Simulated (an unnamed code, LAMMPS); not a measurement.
## Amorphous 83SiO2-17PbO (mol %) (150 atoms): support functions against a reference

Wanted: errors and times of a linear-scaling basis for amorphous 83SiO2-17PbO (mol %) (150 atoms). A setting counts as converged where the r.m.s. difference of forces stays under 1 % of the r.m.s. force.

Method: Kohn-Sham DFT, PBE, PAW (set soft_2), plane waves, in the unnamed code.

### 1. Set-up

The cell holds 150 atoms: 44 Si, 9 Pb and 97 O. Its edges and angles: a = 13.044 Å, b = 13.044 Å, c = 13.044 Å, α = 90.0°, β = 90.0°, γ = 90.0°. 150 atoms (44 Si, 9 Sr, 97 O) placed at random at 2.63 g/cm³, melted at 5000 K for 10 ps at fixed volume with the Morse and Coulomb pair potential with partial charges (Pedone, Malavasi, Menziani, Cormack and Segre, J. Phys. Chem. B 110, 11780 (2006)). Quenched from 5000 K to 300 K at 50 K/ps and fixed volume, held 10 ps at zero pressure, then minimised at fixed cell. Then Sr was replaced by Pb and the cell scaled by 1.008 (the potential has no terms for the new elements, so the cell is a start for a DFT relaxation).

Limits known from the start: The quench rate of 50 K/ps is many orders above laboratory rates, so the cell is likely richer in defects and strain than a real sample. The starting topology of bonds comes from the classical model, and needn't be the one that DFT or experiment would give. The Brillouin zone is sampled at Γ only, in a cell whose shortest periodic width is 13 Å. Spin–orbit coupling is left out, which matters for the levels of the heavy elements.

### 2. Making the structure

A classical potential makes the cell.

This step: classical MD, Morse and Coulomb pair potential with partial charges (Pedone, Malavasi, Menziani, Cormack and Segre, J. Phys. Chem. B 110, 11780 (2006)) (LAMMPS 22 Jul 2025 - Update 4).

File in.lmp:

```
# melt-quench of Si44Sr9O97
units metal
atom_style charge
boundary p p p
region box block 0 13.1158 0 13.1158 0 13.1158
create_box 3 box
mass 1 28.0850   # Si
mass 2 87.6200   # Sr
mass 3 15.9990   # O
create_atoms 1 random 44 191226 NULL overlap 1.5 maxtry 2000
create_atoms 2 random 9 191233 NULL overlap 1.5 maxtry 2000
create_atoms 3 random 97 191240 NULL overlap 1.5 maxtry 2000
pair_style hybrid/overlay pedone 5.5 coul/long 8.0
pair_coeff * * coul/long
pair_coeff 1 3 pedone 0.340554 2.006700 2.100000 1   # Si-O
pair_coeff 2 3 pedone 0.019623 1.886000 3.328330 3   # Sr-O
pair_coeff 3 3 pedone 0.042395 1.379316 3.618701 22   # O-O
set type 1 charge 2.4
set type 2 charge 1.2
set type 3 charge -1.2
kspace_style pppm 1.0e-4
neigh_modify delay 0 every 1 check yes
thermo_style custom step time temp pe press density
thermo_modify norm yes
timestep 0.002
thermo 100
min_style cg
minimize 1e-4 1e-4 200 2000
reset_timestep 0
velocity all create 5000 191227 mom yes dist gaussian
fix lim all nve/limit 0.05
fix lan all langevin 5000 5000 0.2 191228 zero yes
thermo 500
run 1000 post no
# [... 10 lines left out ...]
thermo 1666
fix md all npt temp 300 300 0.2 iso 0 0 2
run 5000 post no
unfix md
thermo 100
min_style cg
minimize 0 1e-3 2000 20000
write_dump all custom glass.dump id type xs ys zs modify sort id
```

On the command line:

```bash
$ lmp -in in.lmp -log none -nocite
```

Numbers of over 12 decimals in the logs are rounded to 6 here.

The log of the run:

```text
LAMMPS (22 Jul 2025 - Update 4)
Created orthogonal box = (0 0 0) to (13.1158 13.1158 13.1158)
Created 44 atoms
Created 9 atoms
Created 97 atoms
PPPM initialization ...
  G vector (1/distance) = 0.38590665
  grid = 15 15 15
  estimated relative force accuracy = 5.0636774e-05
   Step          Time           Temp          PotEng         Press         Density
         0   0              0              0.14240586     626198.15      2.6320207
       100   0.2            0             -16.279009     -27403.564      2.6320207
       106   0.212          0             -16.293034     -26382.536      2.6320207
106 steps with 150 atoms
Minimization stats:
  Stopping criterion = energy tolerance
  Energy initial, next-to-last, final =
     0.142405859313186  -16.2917390232363  -16.2930338060751
  Force two-norm initial, final = 425.56678 2.9077832
  Iterations, force evaluations = 106 132
[... 12 lines left out ...]
[... 2 lines left out ...]
5000 steps with 150 atoms
   Step          Time           Temp          PotEng         Press         Density
[... 12 lines left out ...]
47000 steps with 150 atoms
   Step          Time           Temp          PotEng         Press         Density
[... 3 lines left out ...]
     56644   113.288        279.22951     -16.413966     -7624.2869      2.7196593
     58000   116            299.68119     -16.416812      330.38836      2.7405922
5000 steps with 150 atoms
   Step          Time           Temp          PotEng         Press         Density
     58000   116            299.68119     -16.416816      327.74652      2.7405922
     58023   116.046        299.68119     -16.45237       5244.9491      2.7405922
23 steps with 150 atoms
Minimization stats:
  Stopping criterion = linesearch alpha is zero
  Energy initial, next-to-last, final =
     -16.4168159629543  -16.4523699590951  -16.4523699590951
  Force two-norm initial, final = 14.849513 0.43873887
  Iterations, force evaluations = 23 79
```

### 3. Plane-wave single point

The first run uses the default basis; a harder plane-wave run follows as the reference for the support functions.

File input.yaml:

```yaml
crystal:
  lattice:
    - [13.04378, 0.0, 0.0]
    - [0.0, 13.04378, 0.0]
    - [0.0, 0.0, 13.04378]
  atoms:
    - { symbol: Si, position: [0.93178, 0.84759, 0.98878] }
    - { symbol: Si, position: [0.16176, 0.92067, 0.2365] }
    - { symbol: Si, position: [0.97754, 0.04073, 0.58697] }
    - { symbol: Si, position: [0.64648, 0.07392, 0.46201] }
    - { symbol: Si, position: [0.68723, 0.5076, 0.57874] }
    - { symbol: Si, position: [0.08677, 0.18183, 0.87327] }
    - { symbol: Si, position: [0.30368, 0.91173, 0.79974] }
    - { symbol: Si, position: [0.59183, 0.90425, 0.87271] }
    - { symbol: Si, position: [0.75222, 0.53233, 0.12039] }
    - { symbol: Si, position: [0.99977, 0.26796, 0.66264] }
    - { symbol: Si, position: [0.87619, 0.46106, 0.73405] }
    - { symbol: Si, position: [0.45492, 0.27599, 0.01314] }
    - { symbol: Si, position: [0.36551, 0.01723, 0.15446] }
    - { symbol: Si, position: [0.00049, 0.52892, 0.1083] }
    - { symbol: Si, position: [0.57801, 0.61242, 0.86873] }
    - { symbol: Si, position: [0.41398, 0.6988, 0.72965] }
    - { symbol: Si, position: [0.33378, 0.04213, 0.61254] }
    - { symbol: Si, position: [0.1536, 0.77128, 0.9249] }
    - { symbol: Si, position: [0.31732, 0.10214, 0.93112] }
    - { symbol: Si, position: [0.84303, 0.96105, 0.3965] }
    - { symbol: Si, position: [0.56146, 0.94344, 0.63618] }
    - { symbol: Si, position: [0.97106, 0.3642, 0.27351] }
    - { symbol: Si, position: [0.17481, 0.03199, 0.44286] }
    - { symbol: Si, position: [0.1717, 0.25339, 0.34411] }
    - { symbol: Si, position: [0.62342, 0.17476, 0.156] }
    - { symbol: Si, position: [0.07348, 0.70627, 0.23187] }
    - { symbol: Si, position: [0.77432, 0.73812, 0.86954] }
    - { symbol: Si, position: [0.47045, 0.14737, 0.33246] }
    - { symbol: Si, position: [0.80329, 0.51132, 0.35604] }
    - { symbol: Si, position: [0.85412, 0.22674, 0.10453] }
    - { symbol: Si, position: [0.94288, 0.00513, 0.16986] }
    - { symbol: Si, position: [0.3655, 0.52658, 0.33373] }
    [... 112 atom lines left out ...]
    - { symbol: O, position: [0.60404, 0.99528, 0.96124] }
    - { symbol: O, position: [0.8414, 0.44247, 0.85405] }
    - { symbol: O, position: [0.06692, 0.9884, 0.18887] }
    - { symbol: O, position: [0.90142, 0.00572, 0.49641] }
    - { symbol: O, position: [0.27553, 0.57537, 0.40775] }
    - { symbol: O, position: [0.72884, 0.00439, 0.40188] }
kpoints:
  mp_grid: { grid: [1, 1, 1] }
hamiltonian:
  xc: pbe
scf:
  occupations: { method: fermi_dirac, width: 0.05 }
output:
  forces: true
  stress: true
  populations: true
  dos:
    method: { smearing: { sigma: 0.1 } }
    de: 0.1
    projected: { site_lists: { O: [O], Pb: [Pb], Si: [Si] } }
  eigenvalues: true
  write_density: true
  write_potential: true
  volumetric_format: npy
  elf: true
```

On the command line:

```bash
$ dft run input.yaml --threads 8 --pin off --max-ram 15872MiB --backend cpu --events-out ev --progress --plain --runs-dir out
```

The log of the run:

```text
Engine: dft, aarch64-unknown-linux-gnu
Pseudopotentials: kind: paw
Pseudopotential: Si, paw, valence charge 4, recommended cutoff 420 eV (normal), Si.paw
Pseudopotential: Pb, paw, valence charge 14, recommended cutoff 420 eV (normal), Pb.paw
Pseudopotential: O, paw, valence charge 6, recommended cutoff 420 eV (normal), O.paw
Functional definition: PBE
  parameter kappa = 0.804
  parameter beta = 0.066725
  exchange = pbe_x(kappa = kappa, mu = beta*pi^2/3)
  correlation = pbe_c(beta = beta)
Crystal: 150 atoms, lattice volume = 2219.271 Å³
Basis set: ecut = 420 eV, 43507 PW (Γ), exchange–correlation on 180×180×180 points (8 copies of the dense FFT grid, shifted against one another)
Bands: 592, of which v1, the nominal top of the filled ones, is band 442 counted from 1 (441 counted from 0)
Symmetry: 1 space group operations
Space group: P1 (ITA 1), of the structure as read, at distance tolerance 1.3e-4 Å
k-points: 1
Non-local potential: Si, projectors of the file, l = 0: 2, l = 1: 2, l = 2: 2
Non-local potential: Pb, projectors of the file, l = 0: 2, l = 1: 2, l = 2: 2, l = 3: 2
Non-local potential: O, projectors of the file, l = 0: 2, l = 1: 2, l = 2: 1
PAW form: soft (Blöchl's): semilocal exchange-correlation on the pseudo side does not see the compensation charge
PAW one-centre angular grid: Si, 110 points (default); XC on 64 Gauss nodes
PAW one-centre angular grid: Pb, 590 points (default); XC on 64 Gauss nodes
PAW one-centre angular grid: O, 110 points (default); XC on 64 Gauss nodes
Initial density: superposition of atomic densities (neutral atoms: chi_scale 0, normalization atom), corrected by the library's trained network
Initial wavefunctions: pseudopotential atomic-orbital guess
Functional: x = pbe(κ = 0.804, μ = 0.219515), c = pbe(β = 0.066725)
SCF iter   1: F=—  HF=-190306.624109 eV  |F-HF|=—  |Δ(HF+E_count)|=         —  Δρ=2.22e-3  dr2=1.87e-1  ethr=1.77e-3  ⟨swp⟩=6.0  Hψ=2826  notcnv=0  defer=84
preconditioner: auto → Resta (q_TF=auto, 2.340 Å⁻¹)  ε∞=3.1  [insulator: Δε(μ)=2.070 eV  Ē_g=16.207 eV  σ=0.050 eV  W_gap=1.00  n_scr=460 (ndim 8)  ℏωp=23.4 eV  f_vac=0.171  D(μ)=0.00/eV (n_scr^D=0)  ε∞_Penn≈3.1]
SCF iter   2: F=—  HF=-190306.610297 eV  |F-HF|=—  |Δ(HF+E_count)|=   1.38e-2  Δρ=1.22e-3  dr2=4.33e-2  ethr=2.12e-5  ⟨swp⟩=2.0  Hψ=897  notcnv=0  defer=130
SCF iter   3: F=—  HF=-190306.609647 eV  |F-HF|=—  |Δ(HF+E_count)|=   6.50e-4  Δρ=7.12e-4  dr2=1.50e-2  ethr=4.90e-6  ⟨swp⟩=2.0  Hψ=822  notcnv=0  defer=130
SCF iter   4: F=—  HF=-190306.607814 eV  |F-HF|=—  |Δ(HF+E_count)|=   1.83e-3  Δρ=2.08e-4  dr2=1.18e-3  ethr=1.70e-6  ⟨swp⟩=2.0  Hψ=823  notcnv=0  defer=130
SCF iter   5: F=—  HF=-190306.607878 eV  |F-HF|=—  |Δ(HF+E_count)|=   6.41e-5  Δρ=1.17e-4  dr2=2.80e-4  ethr=1.33e-7  ⟨swp⟩=2.0  Hψ=823  notcnv=0  defer=130
SCF iter   6: F=—  HF=-190306.607900 eV  |F-HF|=—  |Δ(HF+E_count)|=   2.22e-5  Δρ=3.49e-5  dr2=2.75e-5  ethr=3.17e-8  ⟨swp⟩=2.0  Hψ=821  notcnv=0  defer=130
SCF iter   7: F=—  HF=-190306.609335 eV  |F-HF|=—  |Δ(HF+E_count)|=   1.44e-3  Δρ=1.99e-5  dr2=8.27e-6  ethr=3.11e-9  ⟨swp⟩=2.0  Hψ=1034  notcnv=0  defer=139
SCF iter   8: F=—  HF=-190306.609337 eV  |F-HF|=—  |Δ(HF+E_count)|=   1.25e-6  Δρ=6.98e-6  dr2=1.06e-6  ethr=9.35e-10  ⟨swp⟩=2.0  Hψ=823  notcnv=0  defer=139
SCF iter   9: F=—  HF=-190306.609337 eV  |F-HF|=—  |Δ(HF+E_count)|=   5.73e-7  Δρ=2.80e-6  dr2=1.70e-7  ethr=1.20e-10  ⟨swp⟩=2.0  Hψ=823  notcnv=0  defer=139
SCF iter  10: F=-190306.609337 eV  HF=-190306.609337 eV  |F-HF|=1.28e-9  |Δ(HF+E_count)|=   4.19e-8  Δρ=1.30e-6  dr2=3.60e-8  ethr=1.13e-11  ⟨swp⟩=20.0  Hψ=5233  notcnv=0
SCF 1 converged in 10 iterations: F = -190306.609337 eV  dr2 = 3.60e-8
  greatest PAW one-centre occupation: 0.984 electrons in one spin orbital (limit 2), on the Pb atom at site 49 (counted from 0), in its partial waves of l = 2
SCF converged after 10 iterations
Free energy (F): -190306.609337 eV
Harris-Foulkes:  -190306.609337 eV  (|F-HF|=1.28e-9)
Internal energy: -190306.609337 eV  (E = F + TS)
E sigma→0 (E₀):  -190306.609337 eV
Entropy (-TS):   -0.000000 eV (-0.000 meV/atom)
Fermi energy:    5.204787 eV
--- Per-component energies (eV) ---
  E_band       = -4312.741110
  E_kinetic    = 21828.499264
  E_local      = -65070.711530  (includes V_loc(G=0)·N_el)
  E_nonlocal   = 8870.519245
  E_hartree    = 24582.452708
  E_xc         = -11635.396231
  E_vxc        = -12463.477521  (∫ρ·V_xc dr)
  E_paw        = -131610.739010  (= ΣΔE_a)
  E_vpaw       = -6642.727238  (= ΣTr[D̂ρ^β])
  E_aug_tail   = 0.249124  (compensation charges beyond the density's cutoff)
  E_ewald      = -37271.482907
  E_smearing   = -0.000000  (= −TS)
  E_closure    = 0.000000  (closes the sum)
  Σ components = -190306.609337   (vs F -190306.609337, Δ=0.00e0)
--- Forces (eV/Å), atoms counted from 1 ---
  atom   1  Si     0.43683465     0.71464824    -1.28376799
  atom   2  Si    -1.80008353     0.94804076     0.55765060
  atom   3  Si     0.37807013     0.31275935     0.21610431
  atom   4  Si    -0.87893501     0.18045885    -0.52263751
  atom   5  Si     0.73707021     0.57781249    -0.75670427
  atom   6  Si    -0.01159335     0.52549611    -0.96303287
  atom   7  Si    -0.26806920    -0.04632768    -0.36423793
  atom   8  Si     0.16154844    -1.62894751     1.72850876
  atom   9  Si     1.96288035    -0.61419612     1.78468698
  atom  10  Si     0.96214215    -0.36411013     0.90459105
  atom  11  Si    -0.49521549    -1.53105151    -0.24983462
  atom  12  Si    -0.36165149    -0.31744179     0.49792428
  atom  13  Si     1.60641992     0.97378366    -0.93759766
  atom  14  Si    -1.18804801    -1.79373136     2.38480698
[...]
atom 149  O      0.26717014     0.02952446     0.11879358
  atom 150  O     -0.21823538    -0.53195450    -0.53386326
  max |Σ_I F_I| component: 4.44e-5 eV/Å
--- Stress (GPa, compression-positive) ---
        2.197159       1.921390      -0.273118
        1.921391       2.875966      -0.000728
       -0.273118      -0.000727       0.191061
  P = ⅓ Tr σ = 1.7547 GPa (17.547 kbar)
--- Band table (eV) ---
  k-point 0: bands = ["-17.2314", "-17.0011", "-16.9265", "-16.8918", [... 576 levels ...], "13.4928", "13.5247", "13.5728", "13.6018", "13.6163", "13.6359", "13.6768", "13.6880", "13.7207", "13.7420", "13.7507", "13.7929"]
--- Löwdin populations: 150 sites ---
  site symbol       q [e]
     0     Si      2.2103
     1     Si      2.1877
     2     Si      2.2076
[...]
149      O      6.7909
  spilling = 0.011597 (of n_electrons = 884.000000)
```

Wall time 32 s (8 threads of Arm Neoverse V2, shared host); peak memory 3.5 GiB.

The column dr2 measures how far the density is from self-consistency, as an energy; F and HF (Harris–Foulkes) agree once it is small.

Read from the output:

```
free energy                                      : -190306.6093 eV
free energy per atom                             : -1268.7107 eV/atom
SCF cycles                                       : 10
pressure                                         : 1.755 GPa
r.m.s. force component                           : 0.8331 eV/Å
longest force                                    : 3.212 eV/Å
Fermi energy                                     : 5.205 eV
gap (highest filled to lowest empty level) : 1.78 eV
spilling of the projection                       : 0.0116
```

The r.m.s. force component of 0.83 eV/Å sets the scale for the differences below.

### 4. Plane waves at 750 eV (750 eV)

A harder cutoff gives the support functions a reference with less basis error.

input.yaml, the sections that differ from step 3:

```yaml
output:
  forces: true
  eigenvalues: true
basis:
  ecutwfc: "750 eV"
# crystal, kpoints, hamiltonian, scf: as in step 3
```

The log of the run:

```text
[...]
Crystal: 150 atoms, lattice volume = 2219.271 Å³
Basis set: ecut = 750 eV, 103383 PW (Γ), exchange–correlation on 240×240×240 points (8 copies of the dense FFT grid, shifted against one another)
Bands: 592, of which v1, the nominal top of the filled ones, is band 442 counted from 1 (441 counted from 0)
Symmetry: 1 space group operations
[...]
k-points: 1
[...]
SCF iter   1: F=—  HF=-190307.219641 eV  |F-HF|=—  |Δ(HF+E_count)|=         —  Δρ=2.28e-3  dr2=1.87e-1  ethr=1.77e-3  ⟨swp⟩=6.0  Hψ=2826  notcnv=0  defer=87
[...]
SCF iter   3: F=—  HF=-190307.195035 eV  |F-HF|=—  |Δ(HF+E_count)|=   3.27e-3  Δρ=7.33e-4  dr2=1.53e-2  ethr=4.91e-6  ⟨swp⟩=2.0  Hψ=822  notcnv=0  defer=51
automatic band count: iteration 3 solves 513 bands in place of 592: the levels show a gap, and the empty bands left out lie too high to hold charge; the band table lists the bands solved (type scf.n_extra_bands for more)
SCF iter   4: F=—  HF=-190307.192854 eV  |F-HF|=—  |Δ(HF+E_count)|=   2.18e-3  Δρ=2.08e-4  dr2=1.17e-3  ethr=1.73e-6  ⟨swp⟩=2.0  Hψ=823  notcnv=0  defer=51
SCF iter   5: F=—  HF=-190307.192941 eV  |F-HF|=—  |Δ(HF+E_count)|=   8.67e-5  Δρ=1.17e-4  dr2=2.82e-4  ethr=1.32e-7  ⟨swp⟩=2.0  Hψ=823  notcnv=0  defer=51
[...]
SCF iter   9: F=—  HF=-190307.192965 eV  |F-HF|=—  |Δ(HF+E_count)|=   5.59e-7  Δρ=2.58e-6  dr2=1.52e-7  ethr=1.18e-10  ⟨swp⟩=2.0  Hψ=823  notcnv=0  defer=60
SCF iter  10: F=-190307.192965 eV  HF=-190307.192965 eV  |F-HF|=5.06e-9  |Δ(HF+E_count)|=   5.47e-8  Δρ=1.35e-6  dr2=3.80e-8  ethr=1.13e-11  ⟨swp⟩=13.0  Hψ=2261  notcnv=0
SCF 1 converged in 10 iterations: F = -190307.192965 eV  dr2 = 3.80e-8
[...]
SCF converged after 10 iterations
Free energy (F): -190307.192965 eV
[...]
Internal energy: -190307.192965 eV  (E = F + TS)
E sigma→0 (E₀):  -190307.192965 eV
Entropy (-TS):   -0.000000 eV (-0.000 meV/atom)
Fermi energy:    5.204808 eV
[...]
Σ components = -190307.192965   (vs F -190307.192965, Δ=0.00e0)
--- Forces (eV/Å), atoms counted from 1 ---
  atom   1  Si     0.43673320     0.71451340    -1.28383650
  atom   2  Si    -1.80028128     0.94827384     0.55773216
  atom   3  Si     0.37794103     0.31273192     0.21622623
  atom   4  Si    -0.87880694     0.18066848    -0.52275775
[...]
atom 150  O     -0.21854985    -0.53169898    -0.53383751
  max |Σ_I F_I| component: 2.71e-5 eV/Å
--- Band table (eV) ---
[...]
```

Elapsed: 39 s, on 8 threads; peak memory 7.1 GiB.

Forces differ from the reference by 0.35 meV/Å r.m.s., 0.042 % of their size, well within a tolerance of 1 %; the energy by -3.9 meV/atom.

[end of part 1 of 3]

[Logs are printed without paths, hosts, clocks, repeated set-up lines and the standing remarks that a program may print on its own settings, such as how far it seeks lower states.]

[Hosts, paths, dates, database ids (printed as entryN), source tags and the programs' standing remarks are cut or masked in the printed files.]
